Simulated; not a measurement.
# The self-interstitial C_i (6-fold void) in C (Fd-3m) at charge −1, part 2 of 2

Wanted: the geometry of C_i (6-fold void) at charge −1 in C (Fd-3m), and the states that it brings. We take a cell of 128 host atoms with 1 C put in.

Plane-wave PAW DFT, PBEsol; relaxation and single points of a defect supercell at fixed charge in a uniform background.

So far. Step 2 (Relaxing the atoms, PBEsol): Among the bonds that opened: C78–C77 1.54 to 2.20 Å; C78–C79 1.54 to 2.19 Å.

## Step 3: Single point on the relaxed structure

Level of this step: plane-wave PAW DFT, PBEsol; single point of a charged defect supercell on the structure relaxed with PBEsol.

The relaxed structure is kept and the sampling changed to a 2×2×2 shifted mesh. This run also reports how far each state near the gap is spread, and the spin density at the nuclei.

The sampling is now a 2×2×2 shifted mesh.

File qm1_M1.point/input.yaml:

```yaml
crystal:
  checkpoint: "../qm1_M1.relax.run"
  host: checkpoint
total_charge: -1
basis:
  ecutwfc: 420
  xc_grid: 2
hamiltonian:
  xc: pbesol
kpoints:
  mp_grid: { grid: [2, 2, 2], shift: [0.5, 0.5, 0.5] }
magnetization:
  spin_polarized: true
  initial_magnetization: 1
  spin_locking: { lock_magnetization: hard }
scf:
  occupations: { method: fermi_dirac, width: 0.01 }
  max_iter: 60
output:
  forces: true
  eigenvalues: true
  charged_corrections:
    epsilon: 5.87
    static_epsilon: 5.87
    defect_position: [0.53125, 0.15625, 0.65625]
  eigenstates: { localisation: true }
  populations: true
  efg: {}
checkpoint:
  read: "../qm1_M1.relax.run"
  write: "../qm1_M1.point.run"
  compress: false
  write_wavefunctions: false
  write_every: 100000
```

Command:

```console
$ dft run input.yaml --threads 8 --pin off --max-ram 22609MiB --backend cpu --events-out ev --progress --plain --runs-dir out
```

Numbers of over 12 decimals in the logs are rounded to 6 here.

Log:

```text
[...]
crystal.checkpoint: the structure is that of <dir>, a `relax` run, at its step 13: its result, under pbesol at a charge of -1 e; 129 atoms read, 0 with a starting moment; crystal.structure_sha256 for this input is
[...]
Crystal: 129 atoms, lattice volume = 718.125 Å³
Basis set: ecut = 420 eV, 14163 PW (Γ), exchange–correlation on 144×144×144 points (8 copies of the dense FFT grid, shifted against one another)
Bands: 388, of which v1, the nominal top of the filled ones, is band 259 counted from 1 (258 counted from 0)
Symmetry: 1 space group operations
[...]
k-points: 4 of 8 (time reversal used)
[...]
Stability of the state it starts from, as read at its close in the collinear treatment: not read negative (Ritz values of 1 − χ₀K, real part plus size of imaginary part, from 1.0 to 1.3, by its mixing steps under no symmetry); [...]
Starting moments: Σ|m| = 1 μB on 129 of 129 sites; this step starts from the density that it was given
[...]
iter 1 solved again at ethr=6.56e-6 eV; its pass at ethr=3.10e-3 eV (dr2=3.39e-2 eV) is discarded
[...]
SCF iter  10: F=-31792.061291 eV  HF=-31792.061291 eV  |F-HF|=3.75e-10  |Δ(HF+E_count)|=  3.64e-12  Δρ=2.65e-7 (↑5.00e-8 ↓2.65e-7)  dr2=6.44e-10  dr2_m=1.24e-10  M=1.000 μB ∫|m|=1.065 μB  ethr=1.45e-12  ⟨swp⟩=2.5  Hψ=5114  notcnv=0
SCF 1 converged in 10 iterations: F = -31792.061291 eV  dr2 = 6.44e-10
[...]
SCF converged after 10 iterations
[...]
Magnetization: 1.0000 μB (259.0000 up, 258.0000 down)
Absolute magnetization: 1.0646 μB (∫|ρ↑−ρ↓|, with the PAW one-centre terms)
[...]
Per-site moments (μB) at R_I (Å): [(5.023665466335967e-7, 0.634265), (8.777871375735813e-6, 0.633194), (-4.792927877922341e-5, 0.633194), [... 126 left out ...]
Free energy (F): -31792.061291 eV
[...]
Internal energy: -31792.061165 eV  (E = F + TS)
E sigma→0 (E₀):  -31792.061228 eV
Entropy (-TS):   -0.000126 eV (-0.001 meV/atom)
Fermi energy:    16.818337 (↑ 17.181235, ↓ 16.818337) eV
[...]
--- Forces (eV/Å), atoms counted from 1 ---
  atom   1  C      0.03372488     0.02906624     0.03740362
  atom   2  C     -0.03759020    -0.03794852    -0.04327088
  [... 67 atoms left out ...]
  atom  70  C     -0.02786409    -0.01791179     0.00836108
  atom  71  C      0.02471342     0.03795626     0.04028830
  atom  72  C     -0.04720084     0.02026443    -0.03426553
  [... 4 atoms left out ...]
  atom  77  C      0.22053415    -0.02378909    -0.00496620
  atom  78  C     -0.01464200    -0.04431649     0.09344153
  atom  79  C     -0.00273474     0.03774593    -0.03027165
  [... 21 atoms left out ...]
  atom 101  C      0.06550784     0.05059833     0.02823735
  atom 102  C      0.01088607    -0.06081325    -0.05262749
  atom 103  C      0.02099094     0.03228746     0.03253230
  [... 25 atoms left out ...]
  atom 129  C     -0.07692048    -0.08215547    -0.11999748
  max |Σ_I F_I| component: 1.12e-5 eV/Å
--- PAW observables at the nuclei: V_zz in 10²¹ V/m², potentials from the cell's mean, atoms counted from 1 ---
  [... 138 lines on atoms farther from the defect left out ...]
  atom  70  C  V_zz =    -1.005347   η = 0.5458   by run symmetry: allowed
            electrostatic potential = -419.866805 V   contact ρ = 859.276802 e/Å³   contact ρ_s (e/Å³): all electrons +0.088858, valence +0.091672
  atom  71  C  V_zz =    -0.363885   η = 0.2365   by run symmetry: allowed
[...]
atom  72  C  V_zz =    -0.646978   η = 0.5808   by run symmetry: allowed
[...]
atom  77  C  V_zz =    -1.987283   η = 0.4996   by run symmetry: allowed
[...]
atom  78  C  V_zz =    +2.898094   η = 0.4728   by run symmetry: allowed
[...]
atom  79  C  V_zz =    -1.982767   η = 0.5138   by run symmetry: allowed
[...]
atom 101  C  V_zz =    +0.178655   η = 0.4452   by run symmetry: allowed
[...]
atom 102  C  V_zz =    +0.256823   η = 0.5916   by run symmetry: allowed
[...]
atom 103  C  V_zz =    +0.166814   η = 0.9433   by run symmetry: allowed
[...]
atom 129  C  V_zz =    +2.869607   η = 0.4371   by run symmetry: allowed
[...]
--- Charged-cell corrections in eV (Makov–Payne, q = -1.000 e, ε = 5.870) ---
[...]
E_corr1          = +0.395600  (monopole, q²α_M/2εL)
[...]
--- Band table (eV; the first three rows and the last of 8) ---
[...]
[... further k-points left out ...]
--- Löwdin populations: 129 sites ---
  site symbol       q [e]    m [muB]
     0      C      3.9929     0.0000
     1      C      3.9925     0.0000
  [... 67 atoms left out ...]
    69      C      3.9791     0.0064
    70      C      3.9986     0.0034
    71      C      3.9744     0.0202
  [... 4 atoms left out ...]
    76      C      3.9712     0.0094
    77      C      4.1690     0.3505
    78      C      3.9706     0.0093
  [... 21 atoms left out ...]
   100      C      3.9933    -0.0002
   101      C      3.9981     0.0020
   102      C      3.9917     0.0042
  [... 25 atoms left out ...]
   128      C      4.1643     0.3620
  spilling = 0.003453 (of n_electrons = 517.000000)
```

Run time: 2.8 min. Hardware: 8 threads of Arm Neoverse V2, shared host; peak memory 9.3 GiB; 19 min of CPU time.

The column dr2 measures how far the density is from self-consistency, as an energy; F and HF (Harris–Foulkes) agree once it is small.

Under PBEsol at a 2×2×2 shifted mesh the largest force component on this structure is 0.22 eV/Å, so it isn't at rest in these settings.

States next to the filling edge at the first k-point, on the run's own zero (eigenstates.tsv). The participation number counts the atoms that a state is spread over, of 129; bands count from 0.

| spin | band | energy (eV) | occupation | participation | largest share on | share |
| --- | --- | --- | --- | --- | --- | --- |
| down | 252 | 12.340 | 1.00 | 124.7 | C79 | 0.02 |
| down | 253 | 12.578 | 1.00 | 25.9 | C78 | 0.12 |
| down | 254 | 12.834 | 1.00 | 113.3 | C129 | 0.03 |
| down | 255 | 13.271 | 1.00 | 127.6 | C86 | 0.01 |
| down | 256 | 13.372 | 1.00 | 126.9 | C86 | 0.01 |
| down | 257 | 16.528 | 1.00 | 7.7 | C78 | 0.25 |
| down | 258 | 16.887 | 0.00 | 9.0 | C129 | 0.23 |
| down | 259 | 17.979 | 0.00 | 116.3 | C71 | 0.01 |
| down | 260 | 18.041 | 0.00 | 124.9 | C115 | 0.01 |
| down | 261 | 18.118 | 0.00 | 115.7 | C36 | 0.01 |
| down | 262 | 18.151 | 0.00 | 114.5 | C30 | 0.02 |
| up | 253 | 12.497 | 1.00 | 30.3 | C78 | 0.11 |
| up | 254 | 12.814 | 1.00 | 123.3 | C129 | 0.02 |
| up | 255 | 13.261 | 1.00 | 127.5 | C37 | 0.01 |
| up | 256 | 13.362 | 1.00 | 127.2 | C86 | 0.01 |
| up | 257 | 15.994 | 1.00 | 7.0 | C129 | 0.27 |
| up | 258 | 16.301 | 1.00 | 7.6 | C78 | 0.26 |
| up | 259 | 17.972 | 0.00 | 116.6 | C71 | 0.01 |
| up | 260 | 18.032 | 0.00 | 125.4 | C115 | 0.01 |
| up | 261 | 18.114 | 0.00 | 115.7 | C36 | 0.01 |
| up | 262 | 18.143 | 0.00 | 114.9 | C30 | 0.02 |
| up | 263 | 18.218 | 0.00 | 112.8 | C23 | 0.01 |

Under PBEsol at the first k-point of a 2×2×2 shifted mesh, the highest filled state is spin down, spread over 8 of 129 atoms, and the lowest empty one, 0.36 eV above it, is spin down, spread over 9 of 129 atoms.

Valence electrons by atom (Löwdin), nearest atoms first, with the excess over far atoms of the same element, which can also hold differences between inequivalent host sites (the log counts sites from 0):

| atom | distance from the centre (Å) | electrons | excess |
| --- | --- | --- | --- |
| C129 | 0.92 | 4.164 | 0.172 |
| C77 | 1.46 | 3.971 | -0.021 |
| C79 | 1.49 | 3.971 | -0.022 |
| C72 | 1.54 | 3.974 | -0.018 |
| C71 | 1.55 | 3.999 | 0.006 |
| C70 | 1.57 | 3.979 | -0.013 |
| C78 | 2.06 | 4.169 | 0.177 |
| C103 | 2.27 | 3.992 | -0.001 |

The largest moments in the atoms' spheres: C129 0.12, C78 0.11, C110 0.01, C72 0.01, C46 0.01, C84 0.01 μB.

Contact couplings A = (2/3) μ0 ge μB gN μN ρs / (2S h), for each element's most abundant magnetic isotope:

| atom | isotope | distance from the centre (Å) | contact spin density (e/Å³) | A (MHz) |
| --- | --- | --- | --- | --- |
| C85 | 13C | 3.11 | 0.154 | 25.6 |
| C77 | 13C | 1.46 | 0.145 | 24.1 |
| C109 | 13C | 2.53 | 0.143 | 23.8 |
| C79 | 13C | 1.49 | 0.136 | 22.6 |
| C72 | 13C | 1.54 | 0.122 | 20.3 |
| C110 | 13C | 3.49 | 0.119 | 19.8 |
| C46 | 13C | 2.35 | 0.117 | 19.5 |
| C84 | 13C | 3.92 | 0.114 | 19.0 |
| C48 | 13C | 2.38 | 0.0938 | 15.6 |
| C108 | 13C | 3.52 | 0.0896 | 14.9 |

## Step 4: Results

```
charge                                                                 : −1
total moment                                                           : 1.00 μB, locked in the input
energy gained in the first finished relaxation of this state as set up : 17.46 eV, from the start as set up
largest displacement from the places given at the start                : 0.92 Å
neighbours of C129                                                     : C 1.29, C 1.40, C 1.40, C 2.17, C 2.17, C 2.19, C 2.20, C 2.21, C 2.21 Å
correction by place-levels, image charge and alignment (PBEsol)        : 0.24 eV
highest filled state at the first k-point                              : spin down, spread over 8 of 129 atoms
lowest empty state at the first k-point                                : 0.36 eV above it, spin down, spread over 9 of 129 atoms
```

What this shows: At charge −1 the cell relaxes by 17.46 eV from its start (a figure that depends in part on that start) in its first finished relaxation; after the last one (PBEsol) atoms stand up to 0.92 Å from the places given at the start; at the first k-point the highest filled state is spread over 8 of 129 atoms and the lowest empty one lies 0.36 eV above it. place-levels (PBEsol) holds charge −1 at 1 μB, and puts (0/−1) at 3.23 eV and (−1/−2) at 4.02 eV (with band filling) above the valence top, with a gap of 4.02 eV. The energy fell by 17.456 eV from the randomly displaced start; against the sites as typed, C129 ends farthest off, by 0.92 Å, once the mean shift is taken out. C129 ends 0.92 Å from where it was put, so the defect's name tells the start alone. Against a neutral run at the same places, place-levels reads the difference in charge as narrow (0.98 Å where it is widest against the cell, wide from 1.42 Å); the carrier so read can be that of either run. Keep in mind: PBEsol makes the gap too small and tends to spread out bound carriers; force components of up to 0.22 eV/Å remain in a run at the final settings.

[Logs are printed without paths, hosts, clocks, repeated set-up lines and the standing remarks that a program may print on its own settings, such as how far it seeks lower states.]

[Hosts, paths, dates, database ids (printed as entryN), source tags and the programs' standing remarks are cut or masked in the printed files.]

[A defect's name tells the site on which it was built; relaxed atoms can leave that site.]

[For some hosts the program warned that the k-mesh of the response run may be too coarse for force constants and the static dielectric constant; such warnings are not shown here.]
